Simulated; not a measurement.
# ZnO (P6_3mc): the host for defect calculations, part 3 of 3

Aim: the runs on the perfect crystal ZnO (P6_3mc) that a defect calculation needs first.

Plane-wave PAW DFT, r2SCAN; relaxation of the host's cell and atoms; PAW set soft_1 (the session's first sound run).

So far. Step 3 (Dielectric tensors of the host): The principal values of the electronic dielectric tensor are 5.30, 5.30 and 5.34. The principal values of the static dielectric tensor are 10.11, 10.11 and 10.97.

## (8) Defect free supercell at the quarter point

Level of this step: plane-wave PAW DFT, r2SCAN; single point of the defect-free host, a test of the k-point sampling; PAW set soft_1.

The supercell is run at one point off the zone centre, to see how far that sampling misses the dense mesh.

Input file pristine.sampling_quarter/input.yaml:

```yaml
crystal:
  lattice:
    - [9.7046860791, 0.0, 0.0]
    - [-4.8523430396, 8.4045046803, 0.0]
    - [0.0, 0.0, 10.4244164997]
  atoms:
    - { symbol: Zn, position: [0.2222222222, 0.1111111111, 0.2502087556] }
    - { symbol: Zn, position: [0.1111111111, 0.2222222222, 0.0002087556] }
    - { symbol: O, position: [0.2222222222, 0.1111111111, 0.4399462444] }
    - { symbol: O, position: [0.1111111111, 0.2222222222, 0.1899462443] }
    - { symbol: Zn, position: [0.2222222222, 0.1111111111, 0.7502087556] }
    - { symbol: Zn, position: [0.1111111111, 0.2222222222, 0.5002087556] }
    - { symbol: O, position: [0.2222222222, 0.1111111111, 0.9399462444] }
    - { symbol: O, position: [0.1111111111, 0.2222222222, 0.6899462444] }
    - { symbol: Zn, position: [0.2222222222, 0.4444444444, 0.2502087556] }
    - { symbol: Zn, position: [0.1111111111, 0.5555555556, 0.0002087556] }
    - { symbol: O, position: [0.2222222222, 0.4444444444, 0.4399462444] }
    - { symbol: O, position: [0.1111111111, 0.5555555556, 0.1899462443] }
    - { symbol: Zn, position: [0.2222222222, 0.4444444444, 0.7502087556] }
    - { symbol: Zn, position: [0.1111111111, 0.5555555556, 0.5002087556] }
    - { symbol: O, position: [0.2222222222, 0.4444444444, 0.9399462444] }
    - { symbol: O, position: [0.1111111111, 0.5555555556, 0.6899462444] }
    - { symbol: Zn, position: [0.2222222222, 0.7777777778, 0.2502087556] }
    - { symbol: Zn, position: [0.1111111111, 0.8888888889, 0.0002087556] }
    - { symbol: O, position: [0.2222222222, 0.7777777778, 0.4399462444] }
    - { symbol: O, position: [0.1111111111, 0.8888888889, 0.1899462443] }
    - { symbol: Zn, position: [0.2222222222, 0.7777777778, 0.7502087556] }
    - { symbol: Zn, position: [0.1111111111, 0.8888888889, 0.5002087556] }
    - { symbol: O, position: [0.2222222222, 0.7777777778, 0.9399462444] }
    - { symbol: O, position: [0.1111111111, 0.8888888889, 0.6899462444] }
    - { symbol: Zn, position: [0.5555555556, 0.1111111111, 0.2502087556] }
    - { symbol: Zn, position: [0.4444444444, 0.2222222222, 0.0002087556] }
    - { symbol: O, position: [0.5555555556, 0.1111111111, 0.4399462444] }
    - { symbol: O, position: [0.4444444444, 0.2222222222, 0.1899462443] }
    - { symbol: Zn, position: [0.5555555556, 0.1111111111, 0.7502087556] }
    - { symbol: Zn, position: [0.4444444444, 0.2222222222, 0.5002087556] }
    - { symbol: O, position: [0.5555555556, 0.1111111111, 0.9399462444] }
    - { symbol: O, position: [0.4444444444, 0.2222222222, 0.6899462444] }
    - { symbol: Zn, position: [0.5555555556, 0.4444444444, 0.2502087556] }
    - { symbol: Zn, position: [0.4444444444, 0.5555555556, 0.0002087556] }
    - { symbol: O, position: [0.5555555556, 0.4444444444, 0.4399462444] }
    - { symbol: O, position: [0.4444444444, 0.5555555556, 0.1899462443] }
    - { symbol: Zn, position: [0.5555555556, 0.4444444444, 0.7502087556] }
    - { symbol: Zn, position: [0.4444444444, 0.5555555556, 0.5002087556] }
    - { symbol: O, position: [0.5555555556, 0.4444444444, 0.9399462444] }
    - { symbol: O, position: [0.4444444444, 0.5555555556, 0.6899462444] }
    - { symbol: Zn, position: [0.5555555556, 0.7777777778, 0.2502087556] }
    - { symbol: Zn, position: [0.4444444444, 0.8888888889, 0.0002087556] }
    - { symbol: O, position: [0.5555555556, 0.7777777778, 0.4399462444] }
    - { symbol: O, position: [0.4444444444, 0.8888888889, 0.1899462443] }
    - { symbol: Zn, position: [0.5555555556, 0.7777777778, 0.7502087556] }
    - { symbol: Zn, position: [0.4444444444, 0.8888888889, 0.5002087556] }
    - { symbol: O, position: [0.5555555556, 0.7777777778, 0.9399462444] }
    - { symbol: O, position: [0.4444444444, 0.8888888889, 0.6899462444] }
    - { symbol: Zn, position: [0.8888888889, 0.1111111111, 0.2502087556] }
    - { symbol: Zn, position: [0.7777777778, 0.2222222222, 0.0002087556] }
    - { symbol: O, position: [0.8888888889, 0.1111111111, 0.4399462444] }
    - { symbol: O, position: [0.7777777778, 0.2222222222, 0.1899462443] }
    - { symbol: Zn, position: [0.8888888889, 0.1111111111, 0.7502087556] }
    - { symbol: Zn, position: [0.7777777778, 0.2222222222, 0.5002087556] }
    - { symbol: O, position: [0.8888888889, 0.1111111111, 0.9399462444] }
    - { symbol: O, position: [0.7777777778, 0.2222222222, 0.6899462444] }
    - { symbol: Zn, position: [0.8888888889, 0.4444444444, 0.2502087556] }
    - { symbol: Zn, position: [0.7777777778, 0.5555555556, 0.0002087556] }
    - { symbol: O, position: [0.8888888889, 0.4444444444, 0.4399462444] }
    - { symbol: O, position: [0.7777777778, 0.5555555556, 0.1899462443] }
    - { symbol: Zn, position: [0.8888888889, 0.4444444444, 0.7502087556] }
    - { symbol: Zn, position: [0.7777777778, 0.5555555556, 0.5002087556] }
    - { symbol: O, position: [0.8888888889, 0.4444444444, 0.9399462444] }
    - { symbol: O, position: [0.7777777778, 0.5555555556, 0.6899462444] }
    - { symbol: Zn, position: [0.8888888889, 0.7777777778, 0.2502087556] }
    - { symbol: Zn, position: [0.7777777778, 0.8888888889, 0.0002087556] }
    - { symbol: O, position: [0.8888888889, 0.7777777778, 0.4399462444] }
    - { symbol: O, position: [0.7777777778, 0.8888888889, 0.1899462443] }
    - { symbol: Zn, position: [0.8888888889, 0.7777777778, 0.7502087556] }
    - { symbol: Zn, position: [0.7777777778, 0.8888888889, 0.5002087556] }
    - { symbol: O, position: [0.8888888889, 0.7777777778, 0.9399462444] }
    - { symbol: O, position: [0.7777777778, 0.8888888889, 0.6899462444] }
basis:
  ecutwfc: 500
  xc_grid: 2
hamiltonian:
  xc: r2scan
  pseudopotentials: { kind: paw, paw: { folder: soft_1 } }
kpoints:
  mp_grid: { grid: [1, 1, 1], shift: [0.25, 0.25, 0.25] }
scf:
  occupations: { method: fermi_dirac, width: 0.01 }
  max_iter: 100
  lower_state_search: "off"
checkpoint:
  write: "../pristine.sampling_quarter.run"
  compress: false
  write_wavefunctions: false
  write_every: 100000
```

Run with:

```
$ dft run input.yaml --threads 32 --pin off --max-ram 84787MiB --backend cuda --events-out ev --progress --plain --runs-dir out --max-vram 78GiB
```

Numbers of over 12 decimals in the logs are rounded to 6 here.

What it wrote:

```text
[...]
GPU FFT provider: cuFFT
GPU libraries: cuBLAS 13.8.1, cuFFT 12.4.0, cuSOLVER 12.3.2
[...]
Crystal: 72 atoms, lattice volume = 850.248 Å³
Basis set: ecut = 500 eV, 21561 PW (Γ), exchange–correlation on 144×144×160 points (8 copies of the dense FFT grid, shifted against one another)
Bands: 396, of which v1, the nominal top of the filled ones, is band 324 counted from 1 (323 counted from 0)
Symmetry: 36 space group operations
k-points: 1
[...]
GPU buffer pool allocated for 414720 grid points (all kernels)
[...]
SCF iter   1: F=-140185.547005 eV  HF=-140235.937739 eV  |Δ(HF+E_count)|=         —  Δρ=1.24e-1  dr2=6.87e1  dr2_τ=1.53e0  Hψ=1690
[...]
SCF iter  10: F=-140218.126219 eV  HF=-140218.126219 eV  |Δ(HF+E_count)|=   6.78e-9  Δρ=1.64e-6  dr2=2.57e-8  dr2_τ=1.24e-9  Hψ=991
SCF 1 converged in 10 iterations: F = -140218.126219 eV  dr2 = 2.57e-8
[...]
SCF converged after 10 iterations
Free energy (F): -140218.126219 eV
[...]
Internal energy: -140218.126219 eV  (E = F + TS)
E sigma→0 (E₀):  -140218.126219 eV
Fermi energy:    8.111508 eV
[...]
```

Run time: 1.5 s. Hardware: 1 × NVIDIA GB200 with 32 threads of Arm Neoverse V2, shared host; peak memory 1.3 GiB; 3.4 s of CPU time.

## (9) Summary of results

* primitive cell vectors, lengths: 3.235, 3.235, 5.212 Å
* electronic dielectric constant: principal values (5.30, 5.30, 5.34)
* static dielectric constant: principal values (10.11, 10.11, 10.97)
* gap on the k-mesh of the response run (PBEsol): 0.70 eV
* supercell relaxed in its symmetry less the displaced and relaxed one: 0.000 eV
* energy an atom at the zone centre alone less that on the dense mesh: 0.028 eV
* energy an atom at one point at (¼, ¼, ¼) less that on the dense mesh: -0.008 eV

**Reading.** Step 5: The energy fell by 1.604 eV from the randomly displaced start; the atoms end within 0.005 Å of the sites as typed, once the mean shift is taken out. The displaced cell ends within 0.01 eV of the symmetric one relaxed in its symmetry, so no lower structure shows in this supercell. The k-mesh can miss the band edges, so this gap is an upper bound at this level. All at zero temperature.

[Logs are printed without paths, hosts, clocks, repeated set-up lines and the standing remarks that a program may print on its own settings, such as how far it seeks lower states.]

[Hosts, paths, dates, database ids (printed as entryN), source tags and the programs' standing remarks are cut or masked in the printed files.]

[Runs of the host that timed out are not shown.]

[For some hosts the program warned that the k-mesh of the response run may be too coarse for force constants and the static dielectric constant; such warnings are not always shown.]

[The program warned that the k-mesh of a response run behind this text may be too coarse: force constants, and the static dielectric constant and all else formed from them, are not shown converged.]
